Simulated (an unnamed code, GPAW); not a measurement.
**Energy-loss spectra of BaHfP2 (model structure) at finite momentum**

What would EELS show for BaHfP2 (model structure) at finite q? The cell was made here by substitution or stacking, whether or not such a phase is known. It was built so: All N replaced by P and Sr replaced by Ba in the R-3m structure of SrHfN2. The cell is first relaxed with the unnamed code.

Calculated with GPAW 26.7.0; DFT, PBE, plane-wave PAW (GPAW data sets), scalar-relativistic, RPA, finite momentum transfer.

## 1. The starting structure

The structure is trigonal, space group R-3m (No. 166). The conventional cell has a = 3.900 Å, b = 3.900 Å, c = 20.639 Å, α = 90.00°, β = 90.00°, γ = 120.00°. Nearest to Hf lie 6 P at 2.63 Å. Nearest to Ba lie 6 P at 3.06 Å. P has 3 Hf at 2.63 Å and 3 Ba at 3.06 Å nearest. All N replaced by P and Sr replaced by Ba in the R-3m structure of SrHfN2. Farther neighbours are not listed.

## 2. Relaxation

Spectra hang on bond lengths, so the cell is first brought to its minimum.

This step: DFT, PBE, plane-wave PAW, default files, scalar-relativistic, relaxation (unnamed code).

input.yaml reads:

```yaml
crystal:
  lattice:
    - [1.9497858913, 1.1257094092, 6.87973097]
    - [-1.9497858913, 1.1257094092, 6.87973097]
    - [0.0, -2.2514188185, 6.87973097]
  atoms:
    - { symbol: Hf, position: [0.5, 0.5, 0.5] }
    - { symbol: Ba, position: [0.0, 0.0, 0.0] }
    - { symbol: P, position: [0.767368, 0.767368, 0.767368] }
    - { symbol: P, position: [0.232632, 0.232632, 0.232632] }
kpoints:
  mp_grid: { grid: [7, 7, 7] }
scf:
  occupations: { method: fermi_dirac, width: 0.05 }
hamiltonian:
  xc: pbe
output:
  forces: true
  stress: true
relax:
  f_tol: 0.02
  max_steps: 50
  cell: {}
```

Started as:

```bash
$ dft run input.yaml --threads 1 --pin off --max-ram 4096MiB --backend cpu --events-out ev --progress --plain --runs-dir out
```

Numbers of over 12 decimals in the logs are rounded to 6 here.

Output:

```text
[...]
cell:  # Å, volume = 98.1702 Å³
    - [1.982611, 1.144661, 7.209645]
    - [-1.982611, 1.144661, 7.209645]
    - [0, -2.289322, 7.209645]
  atoms:
    - { symbol: Hf, position: [0.500000, 0.500000, 0.5] }
    - { symbol: Ba, position: [0, 0, 0] }
    - { symbol: P, position: [0.768192, 0.768192, 0.768192] }
    - { symbol: P, position: [0.231808, 0.231808, 0.231808] }
[key lines of the parts left out:]
SCF converged after 6 iterations
Free energy (F): -23186.839457 eV
Fermi energy:    10.851679 eV
P = ⅓ Tr σ = 0.0155 GPa (0.155 kbar)
```

Wall time 32 s (1 thread of Arm Neoverse V2, shared host); peak memory 0.44 GiB.

The steps of the relaxation:

```
step  energy less that of the first step (eV)  largest force component (eV/Å)  pressure (GPa)  volume (Å³)
   1                                   0.0000                          0.0354            7.27        90.60
   2                                  -0.1761                          0.0697           -0.87        99.31
   3                                  -0.1797                          0.0196           -0.09        98.25
   4                                  -0.1798                          0.0128            0.02        98.17
   5                                  -0.1798                          0.0001            0.00        98.17
  6*                                  -0.1811                          0.0004            0.02        98.17
```

Relaxation steps marked * repeat the geometry before them on a plane-wave basis chosen anew for their cell, so energy and pressure can jump there.

Forces are held to the 12 operations that the run works with; a distortion that breaks them can't arise in this run.

```
conventional cell, symmetrised  before   after  change
                         a (Å)   3.900   3.965  +1.7 %
                         b (Å)   3.900   3.965  +1.7 %
                         c (Å)  20.639  21.629  +4.8 %
              volume (Å³/atom)   22.65   24.54  +8.4 %
```

The atoms that moved most (Å, as changes of fractional coordinates times the final cell):

```
atom     dx     dy      dz  length
  P4  0.000  0.000  -0.018   0.018
  P3  0.000  0.000   0.018   0.018
```

The relaxed structure:

```
Hf Ba P
1.0
     1.98261    1.14466    7.20964
    -1.98261    1.14466    7.20964
     0.00000   -2.28932    7.20964
Hf Ba P
1 1 2
Direct
  0.50000 0.50000 0.50000
  0.00000 0.00000 0.00000
  0.76819 0.76819 0.76819
  0.23181 0.23181 0.23181
```

The relaxation ends with a largest force component of 3.6e-4 eV/Å and a pressure of 0.02 GPa.

## 3. Ground state

The self-consistent density comes first; it also tells whether there is a gap, which decides the occupations and the need for a Drude term.

This step: DFT, PBE, plane-wave PAW (GPAW data sets), scalar-relativistic, ground state (GPAW 26.7.0).

gs.py reads:

```python
from ase import Atoms
from ase.dft.bandgap import bandgap
from gpaw import GPAW, PW, FermiDirac

atoms = Atoms(['Hf', 'Ba', 'P', 'P'],
              cell=[[1.982611029273, 1.144661011432, 7.209644667503],
                    [-1.982611029273, 1.144661011432, 7.209644667503],
                    [0.000000000000, -2.289322022915, 7.209644667495]],
              scaled_positions=[[0.500000000000, 0.500000000000, 0.500000000000],
                                [0.000000000000, 0.000000000000, 0.000000000000],
                                [0.768192299000, 0.768192299000, 0.768192299000],
                                [0.231807701000, 0.231807701000, 0.231807701000]],
              pbc=[True, True, True])
atoms.calc = GPAW(mode=PW(500), xc='PBE', kpts={'size': (7, 7, 7), 'gamma': True},
                  occupations=FermiDirac(0.05), maxiter=150, txt='gs.txt')
print('energy (eV)', atoms.get_potential_energy())
print('Fermi level (eV)', atoms.calc.get_fermi_level())
print('valence electrons', atoms.calc.get_number_of_electrons())
print('gap (eV)', bandgap(atoms.calc, output=None)[0])
print('direct gap (eV)', bandgap(atoms.calc, direct=True, output=None)[0])
atoms.calc.write('gs.gpw')
```

Started as:

```bash
$ OMP_NUM_THREADS=1 python gs.py
```

Output:

```text
__  _  _
 | _ |_)|_||  |
 |__||  | ||/\| - 26.7.0

Versions:
  Python: 3.12.14
  ASE:    3.29.0
  Numpy:  2.5.5
  Scipy:  1.18.1
  Libxc:  7.0.0

Input parameters:
  mode=PW(ecut=500.0),
  kpts=MonkhorstPack(size=(7, 7, 7), gamma=True),
  maxiter=150,
  occupations=Occupations(name='fermi-dirac', width=0.05, fixmagmom=False),
  xc=XC(name='PBE')

Diagonalizing LCAO Hamiltonian
Converting LCAO to pw mode

       P

[...]
|          0 |       -54.565 |     2.000 |
|        ... |               |           |
|          5 |        -5.340 |     2.000 |
|          6 |        -4.481 |     2.000 |
[...]
|         20 |        10.352 |     0.000 |
|        ... |               |           |
|         23 |        12.339 |     0.000 |

No gap
No difference between direct/indirect transitions

--- standard output ---
energy (eV) -24.591198
Fermi level (eV) 7.685159
valence electrons 32.0
gap (eV) 0.0
direct gap (eV) 0.0
[key lines of the parts left out:]
Converged in 10 steps
Free energy:     -24.593426
dipole moment: (0.000000, 0.000000, -130.867482)  # |e|*Ang
```

Read-outs, printed or worked out from the files:

| Property | Result |
| --- | --- |
| energy | -24.59 eV |
| Fermi energy | 7.685 eV |
| electrons | 32 |

There are states at the Fermi level within the smearing, so the occupations stay smeared.

## 4. Bands for the response

At the fixed density, many empty bands are solved on the mesh of the response, since the spectrum sums over them.

This step: DFT, PBE, plane-wave PAW (GPAW data sets), scalar-relativistic, bands at fixed density (GPAW 26.7.0).

nscf.py reads:

```python
from ase.dft.bandgap import bandgap
from gpaw import GPAW, FermiDirac

calc = GPAW('gs.gpw').fixed_density(kpts={'size': (9, 9, 9), 'gamma': True}, nbands=69, convergence={'bands': 63},
                                    occupations=FermiDirac(0.05), txt='nscf.txt')
print('gap (eV)', bandgap(calc, output=None)[0])
print('direct gap (eV)', bandgap(calc, direct=True, output=None)[0])
print('top band over the Fermi level (eV)', min(calc.get_eigenvalues(kpt=k)[62] for k in range(len(calc.get_ibz_k_points()))) - calc.get_fermi_level())
calc.write('full.gpw', mode='all')
```

Started as:

```bash
$ OMP_NUM_THREADS=1 python nscf.py
```

Output:

```text
Diagonalizing LCAO Hamiltonian
Converting LCAO to pw mode
convergence criteria:
- Maximum integral of absolute [eigenst]ate change: 4e-08 eV^2 / valence electron
maximum number of iterations: 150

SCF iterations
|iter     |      energy | eigst |  dens |
|iter:   1||             | +3.60 |       |
|iter:   2||             | +2.38 |       |
|iter:   3||             | +1.28 |       |
[...]
|iter:  18||             | -6.90 |       |
|iter:  19||             | -7.23 |       |
|iter:  20||             | -7.51c|       |
SCF steps: 20
  __  _  _
 | _ |_)|_||  |
 |__||  | ||/\| - 26.7.0

Versions:
  Python: 3.12.14
  ASE:    3.29.0
  Numpy:  2.5.5
  Scipy:  1.18.1
  Libxc:  7.0.0

Input parameters:
  mode=PW(ecut=500.0),
  convergence={'bands': 63},
  gpts=array([40, 40, 40]),
  kpts=MonkhorstPack(size=(9, 9, 9), gamma=True),
  maxiter=150,
  nbands=69,
  occupations=Occupations(name='fermi-dirac', width=0.05, fixmagmom=False),
  parallel={},
  xc=XC(name='PBE')

--- standard output ---
gap (eV) 0.0
direct gap (eV) 0.0
top band over the Fermi level (eV) 25.881033
```

## 5. Loss at finite momentum

The inverse dielectric function at finite momentum is what electrons and inelastic X-rays measure.

This step: DFT, PBE, plane-wave PAW (GPAW data sets), scalar-relativistic, RPA, finite momentum transfer (GPAW 26.7.0).

eels.py reads:

```python
import numpy as np
from gpaw.response.df import DielectricFunction

df = DielectricFunction('full.gpw', frequencies={'type': 'nonlinear', 'domega0': 0.03, 'omega2': 8},
                        ecut=60,
                        eta=0.1,
                        nbands=63,
                        txt='df.txt')
for i, q_c in enumerate([[0.1111111111, 0.0000000000, 0.0000000000], [0.2222222222, 0.0000000000, 0.0000000000], [0.4444444444, 0.0000000000, 0.0000000000]]):
    df.get_eels_spectrum(xc='RPA', q_c=np.array(q_c), filename=f'eels_{i}.csv')
```

Started as:

```bash
$ OMP_NUM_THREADS=1 python eels.py
```

Output:

```text
Using integrator: PointIntegrator
NonLinearFrequencyDescriptor(from 0.000 to 91.912 eV, 533 points)
Nonperiodic BCs:  [False False False]
Using integrator: PointIntegrator
NonLinearFrequencyDescriptor(from 0.000 to 91.912 eV, 533 points)
Nonperiodic BCs:  [False False False]
Using integrator: PointIntegrator

Calculating chi0 body with:
    Ground state adapter containing:
    Number of spins: 1
    Number of kpoints: 729
    Number of irreducible kpoints: 85
    Number of completely occupied states: 13
    Number of partially occupied states: 17

    Linear response parametrization:
    q_c: [0.1111111111, 0.0, 0.0]
    Number of frequency points: 533
    Planewave cutoff: 60.0
    Number of bands: 63
    Number of planewaves: 109
    Broadening (eta): 0.1

Integrating chi0 body.

Symmetries of q_c:
    Direct symmetries (Uq -> q): 2
    Indirect symmetries (TUq -> q): 0
In total 2 allowed symmetries.

405 groups of equivalent kpoints. 44.444444% reduction.

Integral kind: spectral function
```

Numbers from this step:

```
centre of weight of the strongest loss peak in the window : 19.77 eV
```

The momentum lies along (0.86, 0.49, 0.16); shown as far as the bands summed reach, 26 eV; sum at mesh points, not converged in k. The loss function −Im 1/ε(q,E) by energy loss; read off at these points:

```
energy loss (eV)  q = 0.21 Å⁻¹  q = 0.41 Å⁻¹
             0.0             0             0
             1.0        0.0361        0.0224
             2.0        0.0582        0.0486
             3.0        0.0981        0.0802
             4.0        0.0984         0.110
             5.0         0.123         0.134
             6.0         0.141         0.134
             7.0         0.183         0.183
             8.0         0.219         0.209
             9.0         0.306         0.299
            10.0         0.514         0.426
            11.0         0.685         0.578
            12.0         0.768         0.605
            13.0         0.754         0.650
            14.0         0.962         0.782
            15.0         0.971         0.881
            16.0          1.05          1.03
            17.0          1.11          1.06
            18.0          1.36          1.29
            19.0          1.31          1.38
            19.8          1.56          1.52
            20.0          1.62          1.51
            21.0          1.28          1.41
            22.0          1.47          1.47
            23.0          1.27          1.19
            24.0         0.984         0.938
            25.0         0.766         0.779
```

The most distinct maxima of the loss function −Im 1/ε(q,E) (q = 0.21 Å⁻¹) lie at 19.9 and 22.0 eV, the highest at 19.9 eV.

## 6. What came out

```yaml
centre_of_weight_of_the_strongest_loss_peak_in_the_window: 19.8 eV
```

**Reading.** At q = 0.21 Å⁻¹ the loss function has distinct maxima near 17.9 eV, 18.7 eV, 20.0 eV and 22.0 eV. Heights and fine structure depend on the k-mesh and the broadening typed. Spin-orbit coupling is left out although heavy atoms are present. The window ends at 26 eV, and stronger loss can lie above it. 

[Machine, clock and banner lines and Python warnings are left out of the logs.]

[Logs are printed without paths, hosts, clocks, repeated set-up lines and the standing remarks that a program may print on its own settings, such as how far it seeks lower states.]

[Hosts, paths, dates, database ids (printed as entryN), source tags and the programs' standing remarks are cut or masked in the printed files.]
